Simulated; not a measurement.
# C: hot electrons and the phonons, part 2 of 3

Aim: follow the phonons of C as the electron temperature rises. The cell was relaxed beforehand at this level; its volume lies 8.2 % over that of the starting entry.

DFT PBEsol, scalar-relativistic, plane waves, PAW.

So far. Step 3 (Ground state, smearing width 0.05 eV, width 0.05 eV): At this level the gap is 0.43 eV on the k-mesh of the self-consistent run, which can miss the band edges. The relaxed cell has a = 2.459, c = 10.842 Å (conventional setting).

The database entry behind the starting cell is an old determination (1942), so it need not match the best structure at ambient conditions.

## 4. Phonons, smearing width 0.05 eV, width 0.05 eV

Phonons follow from the second derivative of the energy, found here by linear response.

Contents of input.yaml:

```yaml
crystal:
  lattice:
    - [1.2294456103, 0.7098209341, 3.6140269982]
    - [-1.2294456103, 0.7098209341, 3.6140269982]
    - [0.0, -1.419641328, 3.6140271043]
  atoms:
    - { symbol: C, position: [0.8333592495, 0.8333592495, 0.8333592495] }
    - { symbol: C, position: [0.1666407505, 0.1666407505, 0.1666407505] }
kpoints:
  mp_grid: { grid: [18, 18, 18] }
hamiltonian:
  xc: pbesol
scf:
  occupations: { method: fermi_dirac, width: 0.05 }
  n_extra_bands: 8
output:
  eigenvalues: true
phonons:
  method: dfpt
  qmesh: [2, 2, 2]
  temperatures: { t_max: 1000, t_step: 50 }
  qpath:
    path:
      - [[0.0, 0.0, 0.0], [0.5, 0.5, 0.5], [0.80761615, 0.19238385, 0.5]]
      - [[0.5, -0.19238385, 0.19238385], [0.5, 0.0, 0.0], [0.0, 0.0, 0.0], [0.34619192, -0.34619192, 0.0]]
      - [[0.65380808, 0.0, 0.34619192], [0.5, 0.0, 0.5], [0.0, 0.0, 0.0]]
    npoints: 10
```

Run with:

```bash
> dft run input.yaml --threads 4 --pin off --max-ram 8192MiB --backend cpu --events-out ev --progress --plain --runs-dir out
```

Numbers of over 12 decimals in the logs are rounded to 6 here.

The program printed:

```text
[...]
Crystal: 2 atoms, lattice volume = 18.923 Å³
Basis set: ecut = 420 eV, 367 PW (Γ), exchange–correlation on 54×54×54 points (8 copies of the dense FFT grid, shifted against one another)
Bands: 12, of which v1, the nominal top of the filled ones, is band 4 counted from 1 (3 counted from 0)
Symmetry: 12 space group operations
k-points: 580 of 5832
[...]
SCF iter   1: F=—  HF=-493.381534 eV  |F-HF|=—  |Δ(HF+E_count)|=         —  Δρ=3.49e-3  dr2=1.16e-3  ethr=1.77e-3  ⟨swp⟩=4.8  Hψ=38229  notcnv=0  defer=653
[...]
SCF iter   8: F=-493.381890 eV  HF=-493.381890 eV  |F-HF|=1.14e-13  |Δ(HF+E_count)|=  1.70e-11  Δρ=4.56e-8  dr2=2.84e-13  ethr=1.00e-12  ⟨swp⟩=9.1  Hψ=30419  notcnv=0
SCF 1 converged in 8 iterations: F = -493.381890 eV  dr2 = 2.84e-13
[...]
NSCF: frozen V_eff on 580 k-points
[...]
DFPT response loops at q = (0, 0, 0) (fractional): preconditioner auto → Kerker (q_TF=auto, 2.364 Å⁻¹) (partly filled bands, converged f_vac=0.063); β = 1.00, the filter's whole step (`scf.mixing.beta` (0.50) is not read by the response loops under this deck's `scf.mixing.preconditioner`; to damp them name `kerker` or `kerker_dos`, under which they read `scf.mixing.beta`, and type it under 1.00, their step now; both keys bind the ground state too); Broyden in place of MSR1
[...]
WARN: phonons: 45 modes above zero would be rigid motions if what is in doubt were free, and are counted in the zero-point energy, free energy, entropy and heat capacity. With what each adds to F at 1000 K, by the weight of its row in the mesh: 2.72 cm⁻¹ (-0.000 eV; rigid weight 1.000, of which rotation 0.000), 2.72 cm⁻¹ (-0.000 eV; rigid weight 1.000, of which rotation 0.000), 5.42 cm⁻¹ (-0.000 eV; rigid weight 1.000, of which rotation 0.000), 5.42 cm⁻¹ (-0.000 eV; rigid weight 1.000, of which rotation 0.000), 6.24 cm⁻¹ (-0.000 eV; rigid weight 1.000, of which rotation 0.000), 8.06 cm⁻¹ (-0.000 eV; [rest of the remark cut]
SCF converged after 8 iterations
Free energy (F): -493.381890 eV
[...]
Internal energy: -493.381805 eV  (E = F + TS)
E sigma→0 (E₀):  -493.381848 eV
Entropy (-TS):   -0.000085 eV (-0.043 meV/atom)
Fermi energy:    6.164684 eV
[...]
--- Band table (eV; the first three rows and the last of 580) ---
  k-point 0: bands = [-13.4571, -0.8279, 3.1789, 3.1789, 9.6969, 14.5446, 14.5446, 17.6526, ... 4 higher]
  k-point 1: bands = [-13.3828, -0.7476, 2.8805, 3.0203, 9.8021, 14.5867, 14.8631, 17.3907, ... 4 higher]
  k-point 2: bands = [-13.1604, -0.5074, 2.0602, 2.5988, 10.1176, 14.6374, 15.7586, 16.6509, ... 4 higher]
  k-point 579: bands = [-13.2880, -2.1812, 3.1713, 3.1713, 14.5204, 14.5204, 14.8839, 17.7711, ... 4 higher]
--- Phonons (Γ-DFPT): 2 representative perturbations + reference (Σ response iterations 6) ---
  ASR residual: 3.817e-5 → 0.000e0 eV/Å²; symmetrization residual: 6.203e-6 eV/Å²
  ASR residual per site (eV/Å²): 3.82e-5 3.82e-5
  Γ frequencies (cm⁻¹): 0.00 0.00 0.00 872.03 1575.99 1575.99
--- Phonons (arbitrary-q DFPT): 4 irreducible q on the 2×2×2 mesh ---
  q = [0.0000, 0.0000, 0.0000] (star 1, of the zone-centre solve; hermiticity 1.13e-7, symmetrization 5.65e-8): -0.00 -0.00 0.00 872.03 1575.99 1575.99
  q = [0.0000, 0.0000, -0.5000] (star 3, 3 solved perturbations on 1550 of 5832 k-point pairs; hermiticity 2.64e-9, symmetrization 5.37e-15): 470.48 617.94 626.88 1334.82 1357.00 1413.60
  q = [0.0000, -0.5000, -0.5000] (star 3, 2 solved perturbations in 4470 linear systems a pass and spin channel, the states on 2920 of 5832 k-point pairs; hermiticity 3.02e-7, symmetrization 1.47e-7): 473.66 617.96 629.00 1333.97 1354.92 1413.56
[...]
sum rule: each row above includes the acoustic sum rule's correction from the zone centre's row sums; it moved no ω² by more than (0.93 cm⁻¹)²
  mesh force constants: q→R imaginary residual 0.00e0; ASR residual 3.817e-5 → 0.000e0 eV/Å²; symmetrization residual 9.237e-14 eV/Å²
  interpolated dispersion: 73 rows × 6 modes
  density of states and harmonic sums: on the 30×30×30 q-mesh, interpolated from the force constants of a 2×2×2 supercell (no non-analytic term)
  largest difference from the sums on the solved wave vectors: F 3.47e-2 eV, S 4.49e-5 and C_V 3.20e-5 eV/K
  zero-point energy: 0.345466 eV/cell   skipped modes (ω ≤ 0): 3   rigid motions above zero, counted: 45   left out of the sums: 1.85e-5 of the cell's modes: C_V's classical limit lies that fraction below 3 k_B per atom; for a crystal, a wire or a layer, F and S can be off by more, and a phonons.interpolated_qmesh denser along its periods is the remedy for the sampling
```

Wall time 51 s (4 threads of Arm Neoverse V2, shared host); peak memory 1.5 GiB.

Numbers from this step:

* Γ frequencies: 0, 0, 0, 872.0, 1576, 1576 cm⁻¹ (negative: imaginary), no LO-TO term
* lowest on path: 0 cm⁻¹
* zero point energy: 0.3455 eV/cell
* point group: -3m
* unstable on mesh: no
* share imaginary: 0
* highest frequency: 1577 cm⁻¹
* mean frequency: 928.8 cm⁻¹
* Debye temperature moment2: 1918 K, from the second moment of the spectrum
* log mean frequency: 795.3 cm⁻¹

No LO-TO term. The phonon branches at the labelled points (cm⁻¹):

```
     point  branch 1  branch 2  branch 3  branch 4  branch 5  branch 6
         Γ         0         0         0       872      1576      1576
   halfway        18        18        42       873      1577      1577
         T        26        26        60       874      1577      1577
   halfway       302       485       771       828      1505      1535
        H2       521       574       929      1212      1276      1468
jump to H0       521       574       929      1212      1276      1468
   halfway       495       600       810      1272      1298      1455
         L       470       618       627      1335      1357      1414
   halfway       280       413       780       811      1504      1548
         Γ         0         0         0       872      1576      1576
   halfway       330       549       745       906      1492      1516
        S0       536       559       945      1231      1249      1469
jump to S2       536       559       945      1231      1249      1469
   halfway       488       611       752      1292      1312      1446
         F       474       618       629      1334      1355      1414
   halfway       282       414       781       810      1504      1548
         Γ         0         0         0       872      1576      1576
```

The phonon branches as a text plot (rows in cm⁻¹; labels by their first letter):

```
   1544 |***********             ************              ******
   1479 |          *********    ***         *********    ****
   1413 |             *     ****               *     *****
   1347 |              *    ***                 *    ***
   1281 |                ****  *                 *****  *
   1216 |               **                       ***
   1150 |             **                        *        *
   1084 |                       *              *          *
   1019 |            *                       **
    953 |           *   **       *               **        *
    887 |********      *  *          ****   *   *  *           **
    821 |        ***              ***    **         *       ***
    756 |          ** *    *     **        **  *           **
    690 |         *  *      *   *  *         **      *   **  *
    624 |             **   *****          *    **   *****
    559 |        *  *   ***     *           *    ***     **
    493 |          *   *  *****  *  *           ** *****   *  *
    427 |            **        *  *      * *   *        **  *
    361 |       * * *           ** * *      ***           ** * *
    296 |        * *              *       **                *
    230 |         *                **   ***                  **
    164 |      ***                  ***  *                    ***
     99 |      *                     ** *                      **
     33 |******                       **                        *
         Γ    T        H|H    L        Γ         S|S   F        Γ
```

The phonon density of states has structure finer than the step of the table below, so its rows give means over 50 cm⁻¹, whole bins alone (the curve runs from 10 to 1590 cm⁻¹). Peaks (cm⁻¹: height): 470.0: 0.00833, 630.0: 0.0101, 810.0: 0.00519, 1470.0: 0.0175.

Tetrahedra on 30 30 30, mean over bins of 20 cm⁻¹. The phonon density of states by wavenumber; means over each step:

wavenumber (cm⁻¹), phonon density of states (1/cm⁻¹/cell) and a bar:
```
       50     0.0003 
      100     0.0008 #
      150     0.0013 ##
      200     0.0018 ####
      250     0.0023 #####
      300     0.0028 ######
      350     0.0035 ########
      400     0.0044 ##########
      450     0.0063 ###############
      500     0.0049 ############
      550     0.0029 #######
      600     0.0064 ###############
      650     0.0078 ###################
      700     0.0057 ##############
      750     0.0051 ############
      800     0.0042 ##########
      850     0.0038 #########
      900     0.0019 ####
      950     0.0013 ##
     1000     0.0011 ##
     1050     0.0013 ###
     1100     0.0016 ###
     1150     0.0020 ####
     1200     0.0027 ######
     1250     0.0027 ######
     1300     0.0027 ######
     1350     0.0027 ######
     1400     0.0043 ##########
     1450     0.0121 ##############################
     1500     0.0097 ########################
     1550     0.0081 ####################
```

## 5. Ground state, smearing width 0.2 eV, width 0.2 eV

Against step 3, at the same geometry, the smearing width changes.

input.yaml, the sections that differ from step 4:

```yaml
scf:
  occupations: { method: fermi_dirac, width: 0.2 }
  n_extra_bands: 8
output:
  forces: true
  stress: true
  eigenvalues: true
  populations: true
# crystal, kpoints, hamiltonian: as in step 4
# phonons: removed
```

The program printed:

```text
[...]
Crystal: 2 atoms, lattice volume = 18.923 Å³
Basis set: ecut = 420 eV, 367 PW (Γ), FFT grids on a1−a3, a2−a3, a3, exchange–correlation on 36×36×54 points (8 copies of the dense FFT grid, shifted against one another)
Bands: 12, of which v1, the nominal top of the filled ones, is band 4 counted from 1 (3 counted from 0)
Symmetry: 12 space group operations
[...]
k-point 1: bands = [-13.3826, -0.7474, 2.8808, 3.0205, 9.8024, 14.5870, 14.8633, 17.3910, ... 4 higher]
  k-point 2: bands = [-13.1602, -0.5072, 2.0604, 2.5990, 10.1179, 14.6377, 15.7588, 16.6512, ... 4 higher]
  k-point 579: bands = [-13.2878, -2.1809, 3.1715, 3.1715, 14.5206, 14.5206, 14.8843, 17.7714, ... 4 higher]
--- Löwdin populations: 2 sites ---
  site symbol       q [e]
     0      C      3.9649
     1      C      3.9649
  spilling = 0.008786 (of n_electrons = 8.000000)
[key lines of the parts left out:]
SCF converged after 6 iterations
Free energy (F): -493.383815 eV
Fermi energy:    6.167821 eV
P = ⅓ Tr σ = 0.0328 GPa (0.328 kbar)
```

The job ended after 2 s (4 threads; peak memory 0.39 GiB).

Against step 3 (now smearing width 0.2 eV and width 0.2 eV), the free energy moves by -1.0 meV an atom and the gap on the ground-state mesh stays at 0.43 eV.

## 6. Phonons, smearing width 0.2 eV, width 0.2 eV

The geometry of step 4 again, with the smearing width changed.

input.yaml, the sections that differ from step 5:

```yaml
output:
  eigenvalues: true
phonons:
  method: dfpt
  qmesh: [2, 2, 2]
  temperatures: { t_max: 1000, t_step: 50 }
  qpath:
    path:
      - [[0.0, 0.0, 0.0], [0.5, 0.5, 0.5], [0.80761615, 0.19238385, 0.5]]
      - [[0.5, -0.19238385, 0.19238385], [0.5, 0.0, 0.0], [0.0, 0.0, 0.0], [0.34619192, -0.34619192, 0.0]]
      - [[0.65380808, 0.0, 0.34619192], [0.5, 0.0, 0.5], [0.0, 0.0, 0.0]]
    npoints: 10
# crystal, kpoints, hamiltonian, scf: as in step 5
```

The program printed:

```text
[...]
Crystal: 2 atoms, lattice volume = 18.923 Å³
Basis set: ecut = 420 eV, 367 PW (Γ), exchange–correlation on 54×54×54 points (8 copies of the dense FFT grid, shifted against one another)
Bands: 12, of which v1, the nominal top of the filled ones, is band 4 counted from 1 (3 counted from 0)
Symmetry: 12 space group operations
k-points: 580 of 5832
[...]
k-point 579: bands = [-13.2875, -2.1808, 3.1719, 3.1719, 14.5209, 14.5209, 14.8843, 17.7716, ... 4 higher]
[...]
ASR residual: 1.092e-4 → 0.000e0 eV/Å²; symmetrization residual: 6.204e-6 eV/Å²
  ASR residual per site (eV/Å²): 1.09e-4 1.09e-4
  Γ frequencies (cm⁻¹): 0.00 0.00 0.00 871.81 1575.90 1575.90
--- Phonons (arbitrary-q DFPT): 4 irreducible q on the 2×2×2 mesh ---
[...]
interpolated dispersion: 73 rows × 6 modes
[...]
[key lines of the parts left out:]
SCF converged after 8 iterations
Free energy (F): -493.383815 eV
Fermi energy:    6.167964 eV
```

Elapsed: 54 s, on 4 threads; peak memory 1.5 GiB.

No LO-TO term. The phonon branches at the labelled points (cm⁻¹):

```
     point  branch 1  branch 2  branch 3  branch 4  branch 5  branch 6
         Γ         0         0         0       872      1576      1576
   halfway        18        18        42       873      1577      1577
         T        26        26        60       874      1578      1578
   halfway       302       485       771       828      1506      1535
        H2       521       574       929      1212      1276      1468
jump to H0       521       574       929      1212      1276      1468
   halfway       494       600       810      1272      1297      1455
         L       470       618       627      1335      1357      1413
   halfway       280       413       780       811      1504      1548
         Γ         0         0         0       872      1576      1576
   halfway       329       549       745       906      1492      1516
        S0       536       559       945      1230      1249      1469
jump to S2       536       559       945      1230      1249      1469
   halfway       488       611       752      1292      1312      1446
         F       474       618       629      1334      1355      1413
   halfway       282       414       781       810      1504      1548
         Γ         0         0         0       872      1576      1576
```

The phonon branches as a text plot (rows in cm⁻¹; labels by their first letter):

```
   1545 |***********             ************              ******
   1479 |          ********     ***         *********    ****
   1414 |             *    *****               *     *****
   1348 |              *    ***                 *    ***
   1282 |                 ***  *                 * ***  *
   1216 |               **                       ***
   1151 |             **                        *        *
   1085 |                       *              *          *
   1019 |            *                       **
    953 |           *   **       *               **        *
    888 |********      *  *          ****   *   *  *           **
    822 |        ***              ***    **         *       ***
    756 |          ** *    *     **        **  *           **
    690 |         *  *      *   *  *         **      *   **  *
    625 |             **   *****          *    **   *****
    559 |        *  *   ***     *           *    ***     **
    493 |          *   *  *****  *  *           ** *****   *  *
    427 |            **        *  *      * *   *        **  *
    362 |       * * *           ** * *      ***           ** * *
    296 |        * *              *       **                *
    230 |         *                **   ***                  **
    164 |      ***                  ***  *                    ***
     99 |      *                     ** *                      **
     33 |******                       **                        *
         Γ    T        H|H    L        Γ         S|S   F        Γ
```

Against step 4 (now smearing width 0.2 eV and width 0.2 eV), the highest frequency goes from 1577 to 1578 cm⁻¹, the free energy moves by -1.0 meV an atom and the gap on the ground-state mesh stays at 0.43 eV.

## 7. Self-consistent run, smearing width 0.5 eV, width 0.5 eV

The geometry of step 5 again, with the smearing width changed.

input.yaml, the sections that differ from step 6:

```yaml
scf:
  occupations: { method: fermi_dirac, width: 0.5 }
  n_extra_bands: 8
output:
  forces: true
  stress: true
  eigenvalues: true
  populations: true
# crystal, kpoints, hamiltonian: as in step 6
# phonons: removed
```

The program printed:

```text
[...]
Crystal: 2 atoms, lattice volume = 18.923 Å³
Basis set: ecut = 420 eV, 367 PW (Γ), FFT grids on a1−a3, a2−a3, a3, exchange–correlation on 36×36×54 points (8 copies of the dense FFT grid, shifted against one another)
Bands: 12, of which v1, the nominal top of the filled ones, is band 4 counted from 1 (3 counted from 0)
Symmetry: 12 space group operations
[...]
k-point 1: bands = [-13.3838, -0.7482, 2.8795, 3.0192, 9.8007, 14.5858, 14.8622, 17.3901, ... 4 higher]
  k-point 2: bands = [-13.1614, -0.5080, 2.0591, 2.5977, 10.1162, 14.6365, 15.7577, 16.6504, ... 4 higher]
  k-point 579: bands = [-13.2890, -2.1818, 3.1702, 3.1702, 14.5195, 14.5195, 14.8822, 17.7705, ... 4 higher]
--- Löwdin populations: 2 sites ---
  site symbol       q [e]
     0      C      3.9646
     1      C      3.9646
  spilling = 0.008856 (of n_electrons = 8.000000)
[key lines of the parts left out:]
SCF converged after 6 iterations
Free energy (F): -493.413723 eV
Fermi energy:    6.106320 eV
P = ⅓ Tr σ = 0.4356 GPa (4.356 kbar)
```

Run time: 2 s. Hardware: 4 threads; peak memory 0.39 GiB; 7.5 s of CPU time.

Against step 5 (now smearing width 0.5 eV and width 0.5 eV), the free energy moves by -15.0 meV an atom, the gap on the ground-state mesh stays at 0.43 eV and the pressure goes from 0.03 to 0.44 GPa.

(Part 2 of 3 ends here.)

[Launcher and loader lines and one remark on files are left out of these logs.]

[Logs are printed without paths, hosts, clocks, repeated set-up lines and the standing remarks that a program may print on its own settings, such as how far it seeks lower states.]

[Hosts, paths, dates, database ids (printed as entryN), source tags and the programs' standing remarks are cut or masked in the printed files.]
